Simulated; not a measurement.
## AlAs (F-43m): V_Al-H3, q = 0

How does the lattice of AlAs (F-43m) respond to V_Al-H3 at charge 0, and which states lie at the filling edge? The model is a cell of 64 host atoms with 1 Al taken out and 3 H put in.

Main program and level: unnamed code; plane-wave PAW DFT, LDA; relaxation and single points of a defect supercell.

## 1. Starting point

The cell holds 66 atoms: 31 Al, 32 As and 3 H. Its edges and angles: a = 11.258 Å, b = 11.258 Å, c = 11.258 Å, α = 90.0°, β = 90.0°, γ = 90.0°. It derives from AlAs (space group F-43m). Nearest the centre at fractional (0.500, 0.500, 0.500): H64 at 0.92 Å, H65 at 0.92 Å, H66 at 0.92 Å, As8 at 2.44 Å, As53 at 2.44 Å, As31 at 2.44 Å, As46 at 2.44 Å, Al27 at 3.98 Å.

Coordinates:

```xyz
66
Lattice="11.2581 0.0000 0.0000 0.0000 0.0000 -11.2581 0.0000 11.2581 0.0000" Properties=species:S:1:pos:R:3 pbc="T T T"
Al    0.0000    0.0000    0.0000
Al    0.0000    2.8145   -2.8145
Al    2.8145    2.8145    0.0000
Al    2.8145    0.0000   -2.8145
As    1.4073    4.2218   -1.4073
As    1.4073    1.4073   -4.2218
As    4.2218    1.4073   -1.4073
As    4.2218    4.2218   -4.2218
Al    0.0000    5.6290    0.0000
Al    0.0000    8.4435   -2.8145
Al    2.8145    8.4435    0.0000
Al    2.8145    5.6290   -2.8145
As    1.4073    9.8508   -1.4073
As    1.4073    7.0363   -4.2218
As    4.2218    7.0363   -1.4073
As    4.2218    9.8508   -4.2218
Al    0.0000    0.0000   -5.6290
Al    0.0000    2.8145   -8.4435
Al    2.8145    2.8145   -5.6290
Al    2.8145    0.0000   -8.4435
As    1.4073    4.2218   -7.0363
As    1.4073    1.4073   -9.8508
As    4.2218    1.4073   -7.0363
As    4.2218    4.2218   -9.8508
Al    0.0000    5.6290   -5.6290
Al    0.0000    8.4435   -8.4435
Al    2.8145    8.4435   -5.6290
Al    2.8145    5.6290   -8.4435
As    1.4073    9.8508   -7.0363
As    1.4073    7.0363   -9.8508
As    4.2218    7.0363   -7.0363
As    4.2218    9.8508   -9.8508
Al    5.6290    0.0000    0.0000
Al    5.6290    2.8145   -2.8145
Al    8.4435    2.8145    0.0000
Al    8.4435    0.0000   -2.8145
As    7.0363    4.2218   -1.4073
As    7.0363    1.4073   -4.2218
As    9.8508    1.4073   -1.4073
As    9.8508    4.2218   -4.2218
Al    5.6290    5.6290    0.0000
Al    5.6290    8.4435   -2.8145
Al    8.4435    8.4435    0.0000
Al    8.4435    5.6290   -2.8145
As    7.0363    9.8508   -1.4073
As    7.0363    7.0363   -4.2218
As    9.8508    7.0363   -1.4073
As    9.8508    9.8508   -4.2218
Al    5.6290    0.0000   -5.6290
Al    5.6290    2.8145   -8.4435
Al    8.4435    2.8145   -5.6290
Al    8.4435    0.0000   -8.4435
As    7.0363    4.2218   -7.0363
As    7.0363    1.4073   -9.8508
As    9.8508    1.4073   -7.0363
As    9.8508    4.2218   -9.8508
Al    5.6290    8.4435   -8.4435
Al    8.4435    8.4435   -5.6290
Al    8.4435    5.6290   -8.4435
As    7.0363    9.8508   -7.0363
As    7.0363    7.0363   -9.8508
As    9.8508    7.0363   -7.0363
As    9.8508    9.8508   -9.8508
H     5.0981    5.0981   -5.0981
H     5.0981    6.1600   -6.1600
H     6.1600    6.1600   -5.0981
```

Screening for the image-charge correction: ε∞ = 9.51, ε0 = 11.54, from a response run on this crystal (DFPT, PBEsol) at that run's own cell.

The cell's shortest repeat is 11.3 Å.

## 2. Geometry, LDA

Random displacements of about 0.05 Å break the site symmetry at the start, so that the relaxation can reach a distorted minimum if there is one. Forces are taken at the zone centre alone.

File q0.relax_smeared/input.yaml:

```yaml
crystal:
  lattice:
    - [5.62902907, 0.0, 0.0]
    - [0.0, 0.0, -5.62902907]
    - [0.0, 5.62902907, 0.0]
  atoms:
    - { symbol: Al, position: [0.0, 0.0, 0.0] }
    - { symbol: Al, position: [0.0, 0.5, 0.5] }
    - { symbol: Al, position: [0.5, 0.0, 0.5] }
    - { symbol: Al, position: [0.5, 0.5, 0.0] }
    - { symbol: As, position: [0.25, 0.25, 0.75] }
    - { symbol: As, position: [0.25, 0.75, 0.25] }
    - { symbol: As, position: [0.75, 0.25, 0.25] }
    - { symbol: As, position: [0.75, 0.75, 0.75] }
  supercell: [2, 2, 2]
  defects:
    - { vacancy: 56 }
    - { interstitial: { symbol: H, position: [0.45284, 0.45284, 0.45284] } }
    - { interstitial: { symbol: H, position: [0.45284, 0.54716, 0.54716] } }
    - { interstitial: { symbol: H, position: [0.54716, 0.45284, 0.54716] } }
basis:
  ecutwfc: 420
  xc_grid: 2
hamiltonian:
  xc: lda
kpoints:
  mp_grid: { grid: [1, 1, 1] }
scf:
  occupations: { method: fermi_dirac, width: 0.01 }
  max_iter: 80
output:
  forces: true
  charged_corrections:
    epsilon: 9.51
    static_epsilon: 11.54
    defect_position: [0.5, 0.5, 0.5]
relax:
  f_tol: 0.01
  max_steps: 80
  random_displacement: { amplitude: 0.05, seed: 4235 }
checkpoint:
  write: "../q0.relax_smeared.run"
  compress: false
  write_wavefunctions: true
  write_every: 100000
```

On the command line:

```bash
$ dft run input.yaml --threads 4 --pin off --max-ram 7536MiB --backend cpu --events-out ev --progress --plain --runs-dir out
```

Numbers of over 12 decimals in the logs are rounded to 6 here.

Log:

```text
[... repeated set-up lines and file paths are left out, and long positions are rounded to six places ...]
Engine: dft, aarch64-unknown-linux-gnu
Pseudopotentials: kind: paw
Pseudopotential: Al, paw, valence charge 3, recommended cutoff 420 eV (normal), Al.paw
Pseudopotential: As, paw, valence charge 15, recommended cutoff 420 eV (normal), As.paw
Pseudopotential: H, paw, valence charge 1, recommended cutoff 420 eV (normal), H.paw
Functional definition: SPW92
  exchange = slater_x
  correlation = pw_c
Crystal: 66 atoms, lattice volume = 1426.890 Å³
Basis set: ecut = 420 eV, 27825 PW (Γ), exchange–correlation on 160×160×160 points (8 copies of the dense FFT grid, shifted against one another)
Bands: 354, of which v1, the nominal top of the filled ones, is band 288 counted from 1 (287 counted from 0)
Symmetry: 1 space group operations
k-points: 1
Non-local potential: Al, projectors of the file, l = 0: 2, l = 1: 2, l = 2: 1
Non-local potential: As, projectors of the file, l = 0: 2, l = 1: 2, l = 2: 3, l = 3: 1
Non-local potential: H, projectors of the file, l = 0: 2, l = 1: 1
PAW form: soft (Blöchl's): semilocal exchange-correlation on the pseudo side does not see the compensation charge
PAW frozen core: Al, regenerated for the run's functional, and the local potential with it (the file was generated under x = pbe(κ = 0.804, μ = 0.219515), c = pbe(β = 0.066725))
PAW frozen core: As, regenerated for the run's functional, and the local potential with it (the file was generated under x = pbe(κ = 0.804, μ = 0.219515), c = pbe(β = 0.066725))
PAW one-centre angular grid: Al, 110 points (default); XC on 64 Gauss nodes
PAW one-centre angular grid: As, 590 points (default); XC on 64 Gauss nodes
PAW one-centre angular grid: H, 110 points (default); XC on 64 Gauss nodes
Initial density: superposition of atomic densities (neutral atoms: chi_scale 0, normalization atom), corrected by the library's trained network
Initial wavefunctions: pseudopotential atomic-orbital guess
Functional: x = slater, c = lda
SCF iter   1: F=—  HF=-168725.915010 eV  |F-HF|=—  |Δ(HF+E_count)|=         —  Δρ=4.44e-3  dr2=3.19e-1  ethr=1.77e-3  ⟨swp⟩=5.0  Hψ=1246  notcnv=0  defer=50
preconditioner: auto → Resta (q_TF=auto, 2.345 Å⁻¹)  ε∞=4.4  [insulator: Δε(μ)=0.869 eV  Ē_g=8.561 eV  σ=0.010 eV  W_gap=1.00  n_scr=304 (ndim 8)  ℏωp=15.7 eV  f_vac=0.006  D(μ)=0.00/eV (n_scr^D=0)  ε∞_Penn≈4.4]
SCF iter   2: F=—  HF=-168725.816869 eV  |F-HF|=—  |Δ(HF+E_count)|=   9.81e-2  Δρ=2.13e-3  dr2=6.28e-2  ethr=5.54e-5  ⟨swp⟩=3.0  Hψ=510  notcnv=0  defer=62
SCF iter   3: F=—  HF=-168725.796536 eV  |F-HF|=—  |Δ(HF+E_count)|=   2.03e-2  Δρ=3.98e-4  dr2=2.60e-3  ethr=1.09e-5  ⟨swp⟩=3.0  Hψ=433  notcnv=0  defer=62
SCF iter   4: F=—  HF=-168725.795847 eV  |F-HF|=—  |Δ(HF+E_count)|=   6.89e-4  Δρ=1.21e-4  dr2=3.22e-4  ethr=4.52e-7  ⟨swp⟩=2.0  Hψ=569  notcnv=0  defer=62
SCF iter   5: F=—  HF=-168725.794951 eV  |F-HF|=—  |Δ(HF+E_count)|=   8.97e-4  Δρ=4.42e-5  dr2=3.90e-5  ethr=5.58e-8  ⟨swp⟩=2.0  Hψ=579  notcnv=0  defer=62
SCF iter   6: F=—  HF=-168725.794948 eV  |F-HF|=—  |Δ(HF+E_count)|=   2.59e-6  Δρ=1.07e-5  dr2=2.62e-6  ethr=6.77e-9  ⟨swp⟩=2.0  Hψ=420  notcnv=0  defer=62
SCF iter   7: F=-168725.794948 eV  HF=-168725.794948 eV  |F-HF|=2.66e-7  |Δ(HF+E_count)|=   1.31e-7  Δρ=2.65e-6  dr2=2.51e-7  ethr=4.34e-10  ⟨swp⟩=4.0  Hψ=940  notcnv=0
SCF 1 converged in 7 iterations: F = -168725.794948 eV  dr2 = 2.51e-7
  greatest PAW one-centre occupation: 0.999 electrons in one spin orbital (limit 2), on the As atom at site 30 (counted from 0), in its partial waves of l = 2
relax step   1: F+E_penalty+E_count = -168725.79494790 eV  Δ(F+E_penalty+E_count) = +0.000e0 eV  max|allowed force component| = 1.264e0 eV/Å  Δτ_max = 0.0000 Å  (7 SCF iters, dr2 threshold 2.50e-6 eV, accepted)
[... the SCF cycles and remarks between the steps are left out from here to the last step ...]
relax step   2: F+E_penalty+E_count = -168727.19814169 eV  Δ(F+E_penalty+E_count) = -1.403e0 eV  max|allowed force component| = 4.020e-1 eV/Å  Δτ_max = 0.1948 Å  (6 SCF iters, dr2 threshold 9.98e-5 eV, accepted)
relax step   3: F+E_penalty+E_count = -168727.32891175 eV  Δ(F+E_penalty+E_count) = -1.308e-1 eV  max|allowed force component| = 3.383e-1 eV/Å  Δτ_max = 0.1980 Å  (6 SCF iters, dr2 threshold 1.01e-5 eV, accepted)
relax step   4: F+E_penalty+E_count = -168727.38166380 eV  Δ(F+E_penalty+E_count) = -5.275e-2 eV  max|allowed force component| = 4.817e-2 eV/Å  Δτ_max = 0.0527 Å  (5 SCF iters, dr2 threshold 1.16e-5 eV, accepted)
relax step   5: F+E_penalty+E_count = -168727.38043153 eV  Δ(F+E_penalty+E_count) = +1.232e-3 eV  max|allowed force component| = 8.901e-2 eV/Å  Δτ_max = 0.0711 Å  (6 SCF iters, dr2 threshold 1.45e-7 eV, rejected (line search))
relax step   6: F+E_penalty+E_count = -168727.38635126 eV  Δ(F+E_penalty+E_count) = -4.687e-3 eV  max|allowed force component| = 1.000e-2 eV/Å  Δτ_max = 0.0347 Å  (6 SCF iters, accepted)
SCF iter   1: F=—  HF=-168727.387368 eV  |F-HF|=—  |Δ(HF+E_count)|=         —  Δρ=2.42e-4  dr2=5.96e-4  ethr=9.41e-7  ⟨swp⟩=6.0  Hψ=994  notcnv=0  defer=57
SCF iter   2: F=—  HF=-168727.387260 eV  |F-HF|=—  |Δ(HF+E_count)|=   1.08e-4  Δρ=1.34e-4  dr2=1.78e-4  ethr=1.04e-7  ⟨swp⟩=2.0  Hψ=478  notcnv=0  defer=57
SCF iter   3: F=—  HF=-168727.387236 eV  |F-HF|=—  |Δ(HF+E_count)|=   2.41e-5  Δρ=8.90e-6  dr2=1.63e-6  ethr=3.09e-8  ⟨swp⟩=2.0  Hψ=428  notcnv=0  defer=57
SCF iter   4: F=—  HF=-168727.386692 eV  |F-HF|=—  |Δ(HF+E_count)|=   5.44e-4  Δρ=4.14e-6  dr2=2.89e-7  ethr=1.74e-11  ⟨swp⟩=5.0  Hψ=1260  notcnv=0
SCF iter   5: F=-168727.386692 eV  HF=-168727.386692 eV  |F-HF|=7.10e-9  |Δ(HF+E_count)|=   8.92e-8  Δρ=1.55e-6  dr2=5.32e-8  ethr=1.74e-11  ⟨swp⟩=4.0  Hψ=1213  notcnv=0
SCF 7 converged in 5 iterations: F = -168727.386692 eV  dr2 = 5.32e-8
relax step   7: F+E_penalty+E_count = -168727.38669204 eV  Δ(F+E_penalty+E_count) = -3.408e-4 eV  max|allowed force component| = 6.214e-3 eV/Å  Δτ_max = 0.0168 Å  (5 SCF iters, accepted)
NSCF: frozen V_eff on 1 k-points
the band table was solved once a step of the walk had ended and its energy, with any forces and stress, was formed, with the checks that follow a solve (1415 applications of the Hamiltonian). They found nothing against the state; [...]
SCF converged after 5 iterations
Free energy (F): -168727.386692 eV
Harris-Foulkes:  -168727.386692 eV  (|F-HF|=7.10e-9)
Internal energy: -168727.386692 eV  (E = F + TS)
E sigma→0 (E₀):  -168727.386692 eV
Fermi energy:    6.943035 eV
--- Per-component energies (eV) ---
  E_band       = -8648.468241
  E_kinetic    = 4121.094290
  E_local      = -67723.774101  (includes V_loc(G=0)·N_el)
  E_nonlocal   = -20937.683050
  E_hartree    = 36146.869638
  E_xc         = -3784.406629
  E_vxc        = -3506.410643  (∫ρ·V_xc dr)
  E_paw        = -69881.239075  (= ΣΔE_a)
  E_vpaw       = 7104.569734  (= ΣTr[D̂ρ^β])
  E_aug_tail   = -0.003116  (compensation charges beyond the density's cutoff)
  E_ewald      = -46736.379223
  E_core_change = 68.134574  (= ΣΔE_core)
  E_smearing   = -0.000000  (= −TS)
  E_closure    = 0.000000  (closes the sum)
  Σ components = -168727.386692   (vs F -168727.386692, Δ=0.00e0)
--- Forces (eV/Å), atoms counted from 1 ---
  atom   1  Al     0.00080757    -0.00165262    -0.00080778
  atom   2  Al    -0.00113585    -0.00055184    -0.00002395
  [... 5 atoms left out ...]
  atom   8  As    -0.00127632    -0.00408144     0.00290613
  [... 18 atoms left out ...]
  atom  27  Al     0.00264328    -0.00190753     0.00166970
  [... 3 atoms left out ...]
  atom  31  As    -0.00284298     0.00364617    -0.00215534
  [... 10 atoms left out ...]
  atom  42  Al    -0.00221749    -0.00170313    -0.00175708
  [... 1 atom left out ...]
  atom  44  Al     0.00156283     0.00001246    -0.00013872
  [... 1 atom left out ...]
  atom  46  As     0.00155706     0.00339973     0.00178603
  [... 6 atoms left out ...]
  atom  53  As     0.00065684     0.00163541    -0.00007580
  [... 10 atoms left out ...]
  atom  64  H      0.00352076     0.00120949    -0.00363426
  atom  65  H      0.00230264    -0.00280350     0.00274361
  atom  66  H     -0.00201854    -0.00187924    -0.00156106
  max |Σ_I F_I| component: 1.64e-5 eV/Å
--- Band table (eV) ---
  k-point 0: bands = ["-28.6172", "-28.6161", "-28.6159", "-28.5698", [... 346 left out ...] "11.8929", "11.8931", "11.9174", "11.9309"]
--- Relaxed structure (7 steps of the walk, 6 accepted, 0 SCFs on fresh bases) ---
  F+E_penalty+E_count = -168727.38669204 eV   max|allowed force component| = 6.214e-3 eV/Å
  atoms:
    - { symbol: Al, position: [-0.000299, -0.000214, 0.000395] }
    - { symbol: Al, position: [-0.000952, 0.250483, 0.250175] }
    [... 5 atoms left out ...]
    - { symbol: As, position: [0.362755, 0.362876, 0.362288] }
    [... 18 atoms left out ...]
    - { symbol: Al, position: [0.245928, 0.497897, 0.754084] }
    [... 3 atoms left out ...]
    - { symbol: As, position: [0.362910, 0.638043, 0.637205] }
    [... 10 atoms left out ...]
    - { symbol: Al, position: [0.497846, 0.246038, 0.754092] }
    [... 1 atom left out ...]
    - { symbol: Al, position: [0.755441, 0.247159, 0.496970] }
    [... 1 atom left out ...]
    - { symbol: As, position: [0.637965, 0.363008, 0.637176] }
    [... 6 atoms left out ...]
    - { symbol: As, position: [0.611359, 0.611460, 0.388616] }
    [... 10 atoms left out ...]
    - { symbol: H, position: [0.444384, 0.444510, 0.431882] }
    - { symbol: H, position: [0.444868, 0.569074, 0.555314] }
    - { symbol: H, position: [0.568994, 0.444950, 0.555257] }
```

Run time: 2 min. Hardware: 4 threads of Arm Neoverse N1, shared host; peak memory 1.7 GiB; 7.6 min of CPU time.

Step by step:

```
step  energy less that of the first step (eV)  largest force component (eV/Å)
   1                                   0.0000                          1.2637
   2                                  -1.4032                          0.4020
   3                                  -1.5340                          0.3383
   4                                  -1.5867                          0.0482
   5                                  -1.5855                          0.0890
   6                                  -1.5914                          0.0100
   7                                  -1.5917                          0.0062
```

Relaxation step 5 was tried and not accepted.

The atoms that moved most (Å, from the sites as typed, ahead of the random displacement, the mean shift of all atoms taken out):

```
atom      dx      dy      dz  length
 H66   0.251   0.084   0.084   0.278
 H65  -0.084   0.085  -0.251   0.278
 H64  -0.090  -0.243   0.089   0.274
As53  -0.148   0.147   0.148   0.255
 As8  -0.132  -0.150   0.132   0.239
As31  -0.130   0.131  -0.151   0.239
As46   0.152   0.130   0.130   0.239
Al59  -0.069  -0.088   0.069   0.131
```

The largest force component ends at 0.0062 eV/Å, within the tolerance of 0.01 eV/Å. The energy fell by 1.59 eV, counted from the randomly displaced start.

Neighbours of the ideal centre at the end:

```
atom  distance (Å)
 H64         1.171
 H66         1.172
 H65         1.174
As53         2.172
 As8         2.678
As46         2.679
As31         2.680
Al51         3.877
Al59         3.877
Al50         3.878
```

Neighbours of the added atoms: H64: As8 1.52, H66 1.97, H65 1.97 Å; H65: As31 1.52, H64 1.97, H66 1.98 Å; H66: As46 1.52, H64 1.97, H65 1.98 Å.

(Continued in part 2 of 2.)

[Logs are printed without paths, hosts, clocks, repeated set-up lines and the standing remarks that a program may print on its own settings, such as how far it seeks lower states.]

[Hosts, paths, dates, database ids (printed as entryN), source tags and the programs' standing remarks are cut or masked in the printed files.]

[A defect's name tells the site on which it was built; relaxed atoms can leave that site.]

[For some hosts the program warned that the k-mesh of the response run may be too coarse for force constants and the static dielectric constant; such warnings are not shown here.]
